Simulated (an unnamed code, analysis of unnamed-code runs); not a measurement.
# Charge state 0 of V_Br in LiBr (Fm-3m)

Wanted: the geometry of V_Br at charge 0 in LiBr (Fm-3m), and the states that it brings. We take a cell of 54 host atoms with 1 Br taken out.

Program: the unnamed code. Level of theory: plane-wave PAW DFT, PBE; relaxation and single points of a defect supercell. Results are calculated unless marked as measured.

## Step 1: The structure

The cell holds 53 atoms: 27 Li and 26 Br. Its edges and angles: a = 11.686 Å, b = 11.686 Å, c = 11.686 Å, α = 60.0°, β = 60.0°, γ = 60.0°. It derives from LiBr (space group Fm-3m). Nearest the centre at fractional (0.500, 0.500, 0.500): Li50 at 2.75 Å, Li46 at 2.75 Å, Li34 at 2.75 Å, Li32 at 2.75 Å, Li44 at 2.75 Å, Li28 at 2.75 Å, Br26 at 3.90 Å, Br31 at 3.90 Å.

Coordinates:

```xyz
53
Lattice="0.0000 8.2633 8.2633 8.2633 0.0000 8.2633 8.2633 8.2633 0.0000" Properties=species:S:1:pos:R:3 pbc="T T T"
Li    0.0000    0.0000    0.0000
Br    2.7544    2.7544    2.7544
Li    2.7544    2.7544    0.0000
Br    5.5089    5.5089    2.7544
Li    5.5089    5.5089    0.0000
Br    8.2633    8.2633    2.7544
Li    2.7544    0.0000    2.7544
Br    5.5089    2.7544    5.5089
Li    5.5089    2.7544    2.7544
Br    8.2633    5.5089    5.5089
Li    8.2633    5.5089    2.7544
Br   11.0178    8.2633    5.5089
Li    5.5089    0.0000    5.5089
Br    8.2633    2.7544    8.2633
Li    8.2633    2.7544    5.5089
Br   11.0178    5.5089    8.2633
Li   11.0178    5.5089    5.5089
Br   13.7722    8.2633    8.2633
Li    0.0000    2.7544    2.7544
Br    2.7544    5.5089    5.5089
Li    2.7544    5.5089    2.7544
Br    5.5089    8.2633    5.5089
Li    5.5089    8.2633    2.7544
Br    8.2633   11.0178    5.5089
Li    2.7544    2.7544    5.5089
Br    5.5089    5.5089    8.2633
Li    5.5089    5.5089    5.5089
Li    8.2633    8.2633    5.5089
Br   11.0178   11.0178    8.2633
Li    5.5089    2.7544    8.2633
Br    8.2633    5.5089   11.0178
Li    8.2633    5.5089    8.2633
Br   11.0178    8.2633   11.0178
Li   11.0178    8.2633    8.2633
Br   13.7722   11.0178   11.0178
Li    0.0000    5.5089    5.5089
Br    2.7544    8.2633    8.2633
Li    2.7544    8.2633    5.5089
Br    5.5089   11.0178    8.2633
Li    5.5089   11.0178    5.5089
Br    8.2633   13.7722    8.2633
Li    2.7544    5.5089    8.2633
Br    5.5089    8.2633   11.0178
Li    5.5089    8.2633    8.2633
Br    8.2633   11.0178   11.0178
Li    8.2633   11.0178    8.2633
Br   11.0178   13.7722   11.0178
Li    5.5089    5.5089   11.0178
Br    8.2633    8.2633   13.7722
Li    8.2633    8.2633   11.0178
Br   11.0178   11.0178   13.7722
Li   11.0178   11.0178   11.0178
Br   13.7722   13.7722   13.7722
```

Known beforehand: the electronic dielectric constant, 3.56, and the static one, 12.63, from a response run on this crystal (DFPT, PBEsol) at that run's own cell.

The cell's shortest repeat is 11.7 Å.

The run is spin-polarised, with the moment locked to 1 μB.

## Step 2: Relaxation, PBE

Each atom starts 0.05 Å or so off its site in a random direction: a symmetric start keeps its symmetry, and would miss off-centre moves and Jahn–Teller distortions. Forces are taken at the zone centre alone. The electron count is odd, so at least one spin is unpaired; this run locks the moment at 1 μB.

File q0_M1.relax_smeared/input.yaml:

```yaml
crystal:
  lattice:
    - [0.0, 2.75444022, 2.75444022]
    - [2.75444022, 0.0, 2.75444022]
    - [2.75444022, 2.75444022, 0.0]
  atoms:
    - { symbol: Li, position: [0.0, 0.0, 0.0] }
    - { symbol: Br, position: [0.5, 0.5, 0.5] }
  supercell: [3, 3, 3]
  defects: [{ vacancy: 27 }]
basis:
  ecutwfc: 420
  xc_grid: 2
hamiltonian:
  xc: pbe
kpoints:
  mp_grid: { grid: [1, 1, 1] }
magnetization:
  spin_polarized: true
  initial_magnetization: 1
  spin_locking: { lock_magnetization: hard }
scf:
  occupations: { method: fermi_dirac, width: 0.01 }
  max_iter: 60
output:
  forces: true
  charged_corrections: { epsilon: 3.56, static_epsilon: 12.63 }
relax:
  f_tol: 0.01
  max_steps: 80
  random_displacement: { amplitude: 0.05, seed: 8 }
checkpoint:
  write: "../q0_M1.relax_smeared.run"
  compress: false
  write_wavefunctions: true
  write_every: 100000
```

The run is started by

```console
dft run input.yaml --threads 4 --pin off --max-ram 7536MiB --backend cpu --events-out ev --progress --plain --runs-dir out
```

Numbers of over 12 decimals in the logs are rounded to 6 here.

Log:

```text
[... repeated set-up lines and file paths are left out, and long positions are rounded to six places ...]
Engine: dft, x86_64-unknown-linux-gnu
Pseudopotentials: kind: paw
Pseudopotential: Li, paw, valence charge 3, recommended cutoff 420 eV (normal), Li.paw
Pseudopotential: Br, paw, valence charge 7, recommended cutoff 420 eV (normal), Br.paw
Functional definition: PBE
  parameter kappa = 0.804
  parameter beta = 0.066725
  exchange = pbe_x(kappa = kappa, mu = beta*pi^2/3)
  correlation = pbe_c(beta = beta)
Crystal: 53 atoms, lattice volume = 1128.480 Å³
Basis set: ecut = 420 eV, 22123 PW (Γ), exchange–correlation on 160×160×160 points (8 copies of the dense FFT grid, shifted against one another)
Bands: 185, of which v1, the nominal top of the filled ones, is band 132 counted from 1 (131 counted from 0)
Symmetry: 1 space group operations
k-points: 1
Non-local potential: Li, projectors of the file, l = 0: 3, l = 1: 2, l = 2: 1
Non-local potential: Br, projectors of the file, l = 0: 2, l = 1: 2, l = 2: 2
PAW form: soft (Blöchl's): semilocal exchange-correlation on the pseudo side does not see the compensation charge
PAW one-centre angular grid: Li, 110 points (default); XC on 64 Gauss nodes
PAW one-centre angular grid: Br, 110 points (default); XC on 64 Gauss nodes
Initial density: superposition of atomic densities (chi_scale 0.1, normalization cell, long waves kept (reshape's long-wave potential 0.16 eV rms))
Starting moments: Σ|m| = 1 μB on 53 of 53 sites
Initial wavefunctions: pseudopotential atomic-orbital guess
Functional: x = pbe(κ = 0.804, μ = 0.219515), c = pbe(β = 0.066725)
iter 1 solved again at ethr=1.76e-3 eV; its pass at ethr=3.10e-3 eV (dr2=4.64e0 eV) is discarded
SCF iter   1: F=—  HF=-77967.712582 eV  |F-HF|=—  |Δ(HF+E_count)|=         —  Δρ=1.24e-2 (↑1.02e-2 ↓1.24e-2)  dr2=4.67e0  dr2_m=4.01e-2  M=1.000 μB ∫|m|=1.006 μB  β_m=0.30  ethr=1.76e-3  ⟨swp⟩=11.0  Hψ=3886  notcnv=0  defer=10
preconditioner: auto → Resta (q_TF=auto, 2.140 Å⁻¹)  ε∞=3.8  [insulator: Δε(μ)=1.743 eV  Ē_g=8.314 eV  σ=0.010 eV  W_gap=1.00  n_scr=168 (ndim 8)  ℏωp=13.9 eV  f_vac=0.000  D(μ)=0.00/eV (n_scr^D=0)  ε∞_Penn≈3.8]
spin=Collinear: Resta preconditioning applied to the charge; magnetization (m = ρ↑ − ρ↓) channel mixes plain (no charge-response kernel on spin).
SCF iter   2: F=—  HF=-77967.413611 eV  |F-HF|=—  |Δ(HF+E_count)|=   2.99e-1  Δρ=9.10e-3 (↑7.52e-3 ↓9.10e-3)  dr2=2.60e0  dr2_m=2.17e-2  M=1.000 μB ∫|m|=1.011 μB  β_m=0.65  ethr=1.76e-3  ⟨swp⟩=2.0  Hψ=436  notcnv=0  defer=73
SCF iter   3: F=—  HF=-77967.085940 eV  |F-HF|=—  |Δ(HF+E_count)|=   3.28e-1  Δρ=8.96e-4 (↑8.81e-4 ↓8.96e-4)  dr2=5.20e-2  dr2_m=6.98e-5  M=1.000 μB ∫|m|=1.041 μB  β_m=0.82  ethr=9.88e-4  ⟨swp⟩=2.5  Hψ=463  notcnv=0  defer=83
SCF iter   4: F=—  HF=-77967.122206 eV  |F-HF|=—  |Δ(HF+E_count)|=   3.63e-2  Δρ=1.80e-4 (↑1.67e-4 ↓1.80e-4)  dr2=1.81e-3  dr2_m=5.85e-6  M=1.000 μB ∫|m|=1.038 μB  β_m=0.91  ethr=1.98e-5  ⟨swp⟩=3.5  Hψ=541  notcnv=0  defer=90
SCF iter   5: F=—  HF=-77967.125906 eV  |F-HF|=—  |Δ(HF+E_count)|=   3.70e-3  Δρ=4.36e-5 (↑4.16e-5 ↓4.36e-5)  dr2=1.23e-4  dr2_m=2.74e-7  M=1.000 μB ∫|m|=1.038 μB  β_m=0.96  ethr=6.88e-7  ⟨swp⟩=2.5  Hψ=638  notcnv=0  defer=90
SCF iter   6: F=—  HF=-77967.125858 eV  |F-HF|=—  |Δ(HF+E_count)|=   4.70e-5  Δρ=8.47e-6 (↑8.47e-6 ↓7.97e-6)  dr2=5.34e-6  dr2_m=2.25e-8  M=1.000 μB ∫|m|=1.038 μB  β_m=0.98  ethr=4.68e-8  ⟨swp⟩=2.5  Hψ=586  notcnv=0  defer=90
SCF iter   7: F=-77967.125859 eV  HF=-77967.125860 eV  |F-HF|=3.09e-7  |Δ(HF+E_count)|=   1.03e-6  Δρ=2.28e-6 (↑2.28e-6 ↓2.19e-6)  dr2=4.69e-7  dr2_m=7.36e-10  M=1.000 μB ∫|m|=1.038 μB  ethr=9.51e-10  ⟨swp⟩=4.5  Hψ=1016  notcnv=0
SCF 1 converged in 7 iterations: F = -77967.125859 eV  dr2 = 4.69e-7
  greatest PAW one-centre occupation: 1.000 electrons in one spin orbital (limit 2), on the Li atom at site 35 (counted from 0), in its partial waves of l = 0
relax step   1: F+E_penalty+E_count = -77967.12585921 eV  Δ(F+E_penalty+E_count) = +0.000e0 eV  max|allowed force component| = 1.566e-1 eV/Å  Δτ_max = 0.0000 Å  (7 SCF iters, dr2 threshold 2.50e-6 eV, accepted)
[... the SCF cycles and remarks between the steps are left out from here to the last step ...]
relax step   2: F+E_penalty+E_count = -77966.92524863 eV  Δ(F+E_penalty+E_count) = +2.006e-1 eV  max|allowed force component| = 3.310e-1 eV/Å  Δτ_max = 0.1674 Å  (6 SCF iters, dr2 threshold 1.53e-6 eV, rejected (line search))
SCF iter   1: F=—  HF=-77967.224497 eV  |F-HF|=—  |Δ(HF+E_count)|=         —  Δρ=2.51e-3 (↑2.08e-3 ↓2.51e-3)  dr2=1.65e-1  dr2_m=8.36e-4  M=1.000 μB ∫|m|=1.054 μB  β_m=0.30  ethr=4.16e-4  ⟨swp⟩=6.5  Hψ=1072  notcnv=0  defer=90
SCF iter   2: F=—  HF=-77967.232597 eV  |F-HF|=—  |Δ(HF+E_count)|=   8.10e-3  Δρ=1.80e-3 (↑1.48e-3 ↓1.80e-3)  dr2=7.90e-2  dr2_m=4.60e-4  M=1.000 μB ∫|m|=1.050 μB  β_m=0.64  ethr=6.28e-5  ⟨swp⟩=2.0  Hψ=491  notcnv=0  defer=90
SCF iter   3: F=—  HF=-77967.250296 eV  |F-HF|=—  |Δ(HF+E_count)|=   1.77e-2  Δρ=1.91e-4 (↑1.69e-4 ↓1.91e-4)  dr2=1.34e-3  dr2_m=4.41e-6  M=1.000 μB ∫|m|=1.042 μB  β_m=0.74  ethr=3.00e-5  ⟨swp⟩=2.5  Hψ=456  notcnv=0  defer=90
SCF iter   4: F=—  HF=-77967.250434 eV  |F-HF|=—  |Δ(HF+E_count)|=   1.38e-4  Δρ=4.07e-5 (↑3.80e-5 ↓4.07e-5)  dr2=6.97e-5  dr2_m=4.40e-7  M=1.000 μB ∫|m|=1.041 μB  β_m=0.85  ethr=5.10e-7  ⟨swp⟩=2.5  Hψ=485  notcnv=0  defer=90
SCF iter   5: F=—  HF=-77967.251316 eV  |F-HF|=—  |Δ(HF+E_count)|=   8.82e-4  Δρ=1.07e-5 (↑9.83e-6 ↓1.07e-5)  dr2=5.98e-6  dr2_m=2.88e-8  M=1.000 μB ∫|m|=1.041 μB  β_m=0.92  ethr=2.65e-8  ⟨swp⟩=2.0  Hψ=484  notcnv=0  defer=90
SCF iter   6: F=—  HF=-77967.251319 eV  |F-HF|=—  |Δ(HF+E_count)|=   2.66e-6  Δρ=1.84e-6 (↑1.79e-6 ↓1.84e-6)  dr2=2.84e-7  dr2_m=4.95e-10  M=1.000 μB ∫|m|=1.041 μB  β_m=0.96  ethr=2.28e-9  ⟨swp⟩=2.0  Hψ=437  notcnv=0  defer=90
SCF iter   7: F=-77967.251319 eV  HF=-77967.251319 eV  |F-HF|=5.94e-9  |Δ(HF+E_count)|=   5.53e-8  Δρ=4.46e-7 (↑3.97e-7 ↓4.46e-7)  dr2=1.46e-8  dr2_m=1.86e-10  M=1.000 μB ∫|m|=1.041 μB  ethr=3.80e-11  ⟨swp⟩=4.0  Hψ=1013  notcnv=0
SCF 3 converged in 7 iterations: F = -77967.251319 eV  dr2 = 1.46e-8
relax step   3: F+E_penalty+E_count = -77967.25131901 eV  Δ(F+E_penalty+E_count) = -1.255e-1 eV  max|allowed force component| = 9.564e-3 eV/Å  Δτ_max = 0.0803 Å  (7 SCF iters, accepted)
NSCF: frozen V_eff on 1 k-points
the band table was solved once a step of the walk had ended and its energy, with any forces and stress, was formed, with the checks that follow a solve (2114 applications of the Hamiltonian). They found nothing against the state; [...]
SCF converged after 7 iterations
Stability checked in part: among states of this total moment the steps that led to this state did not find it unstable. No probe was made; neither looks for a lower state of another moment (fixed_total_moment; see scf.lower_state_search)
Magnetization: 1.0000 μB (132.0000 up, 131.0000 down)
Absolute magnetization: 1.0430 μB (∫|ρ↑−ρ↓|, with the PAW one-centre terms)
Spin contamination: 0.0010 ħ² per cell (⟨S²⟩ above its minimum at these occupations)
Per-site moments (μB) at R_I (Å): [(6.746038422202262e-6, 1.134619), (0.000328464, 1.135047), (0.0025685, 1.131885), [... 50 left out ...]
Free energy (F): -77967.251319 eV
Harris-Foulkes:  -77967.251319 eV  (|F-HF|=5.94e-9)
Internal energy: -77967.251319 eV  (E = F + TS)
E sigma→0 (E₀):  -77967.251319 eV
Fermi energy:    5.596935 (↑ 6.041818, ↓ 3.901758) eV
--- Per-component energies (eV) ---
  E_band       = -2796.930216
  E_kinetic    = 4074.125960
  E_local      = -8632.724067  (includes V_loc(G=0)·N_el)
  E_nonlocal   = 931.818380
  E_hartree    = 2283.278987
  E_xc         = -7186.914783
  E_vxc        = -3091.705458  (∫ρ·V_xc dr)
  E_paw        = -58978.583538  (= ΣΔE_a)
  E_vpaw       = -645.005246  (= ΣTr[D̂ρ^β])
  E_aug_tail   = 0.000016  (compensation charges beyond the density's cutoff)
  E_ewald      = -10458.252274
  E_smearing   = -0.000000  (= −TS)
  E_closure    = -0.000000  (closes the sum)
  Σ components = -77967.251319   (vs F -77967.251319, Δ=0.00e0)
--- Forces (eV/Å), atoms counted from 1 ---
  atom   1  Li     0.00198168     0.00145991    -0.00128928
  atom   2  Br     0.00599549     0.00670789    -0.00187944
  [... 13 atoms left out ...]
  atom  16  Br    -0.00480986    -0.00156042    -0.00072913
  [... 5 atoms left out ...]
  atom  22  Br     0.00297241    -0.00062871     0.00124425
  [... 3 atoms left out ...]
  atom  26  Br     0.00145235    -0.00502852     0.00020963
  [... 1 atom left out ...]
  atom  28  Li     0.00356923     0.00423637     0.00016043
  atom  29  Br     0.00280741     0.00438533     0.00302555
  [... 2 atoms left out ...]
  atom  32  Li     0.00350019    -0.00278745     0.00689407
  [... 1 atom left out ...]
  atom  34  Li     0.00251733     0.00051835    -0.00198576
  [... 9 atoms left out ...]
  atom  44  Li     0.00008328     0.00596152     0.00382226
  [... 1 atom left out ...]
  atom  46  Li     0.00060587    -0.00956412    -0.00142155
  [... 3 atoms left out ...]
  atom  50  Li     0.00192264    -0.00647949    -0.00134801
  [... 3 atoms left out ...]
  max |Σ_I F_I| component: 7.16e-6 eV/Å
--- Band table (eV) ---
  k-point 0 ↑: bands = ["-42.6643", "-42.6634", "-42.6632", "-42.6630", [... 177 left out ...] "10.4606", "10.5933", "10.5947", "11.0785"]
  k-point 0 ↓: bands = ["-42.6628", "-42.6621", "-42.6611", "-42.6609", [... 177 left out ...] "10.6019", "10.6430", "10.6448", "11.0853"]
--- Relaxed structure (3 steps of the walk, 2 accepted, 0 SCFs on fresh bases) ---
  F+E_penalty+E_count = -77967.25131901 eV   max|allowed force component| = 9.564e-3 eV/Å
  atoms:
    - { symbol: Li, position: [0.000802, -0.000842, 0.000122] }
    - { symbol: Br, position: [0.166948, 0.166228, 0.166294] }
    [... 13 atoms left out ...]
    - { symbol: Br, position: [0.169267, 0.830627, 0.500223] }
    [... 5 atoms left out ...]
    - { symbol: Br, position: [0.500090, 0.167969, 0.499990] }
    [... 3 atoms left out ...]
    - { symbol: Br, position: [0.500505, 0.499232, 0.168941] }
    [... 1 atom left out ...]
    - { symbol: Li, position: [0.333049, 0.332560, 0.666826] }
    - { symbol: Br, position: [0.500205, 0.499537, 0.831208] }
    [... 2 atoms left out ...]
    - { symbol: Li, position: [0.333786, 0.665027, 0.333600] }
    [... 1 atom left out ...]
    - { symbol: Li, position: [0.334449, 0.665847, 0.666508] }
    [... 9 atoms left out ...]
    - { symbol: Li, position: [0.666780, 0.332387, 0.332923] }
    [... 1 atom left out ...]
    - { symbol: Li, position: [0.668682, 0.330911, 0.668459] }
    [... 3 atoms left out ...]
    - { symbol: Li, position: [0.667840, 0.666084, 0.333345] }
    [... 3 atoms left out ...]
```

The job ended after 19 s (4 threads of Intel Xeon Platinum 8488C (Sapphire Rapids), shared host; peak memory 1.6 GiB).

The steps of the relaxation:

```
step  energy less that of the first step (eV)  largest force component (eV/Å)
   1                                   0.0000                          0.1566
   2                                   0.2006                          0.3310
   3                                  -0.1255                          0.0096
```

Relaxation step 2 was tried and not accepted.

The atoms that moved most (Å, from the sites as typed, ahead of the random displacement, the mean shift of all atoms taken out):

```
atom      dx      dy      dz  length
Br24   0.000  -0.019   0.022   0.030
Br43   0.022  -0.002  -0.019   0.029
Br45   0.002  -0.016  -0.023   0.028
Li46  -0.001   0.028  -0.001   0.028
Br39   0.019  -0.019  -0.001   0.027
Br29  -0.017  -0.020   0.000   0.026
Br16  -0.017   0.020   0.001   0.026
Br26   0.016   0.019   0.000   0.025
```

The largest force component ends at 0.0096 eV/Å, within the tolerance of 0.01 eV/Å. The energy fell by 0.13 eV, counted from the randomly displaced start.

Neighbours of the ideal centre at the end:

```
atom  distance (Å)
Li34         2.746
Li32         2.749
Li50         2.759
Li28         2.763
Li44         2.766
Li46         2.786
Br16         3.864
Br33         3.868
Br43         3.868
Br29         3.869
Br45         3.869
Br31         3.870
Br24         3.870
Br26         3.870
Br12         3.871
Br10         3.873
```

(Part 1 of 2 ends here.)

[Logs are printed without paths, hosts, clocks, repeated set-up lines and the standing remarks that a program may print on its own settings, such as how far it seeks lower states.]

[Hosts, paths, dates, database ids (printed as entryN), source tags and the programs' standing remarks are cut or masked in the printed files.]

[A defect's name tells the site on which it was built; relaxed atoms can leave that site.]

[For some hosts the program warned that the k-mesh of the response run may be too coarse for force constants and the static dielectric constant; such warnings are not shown here.]
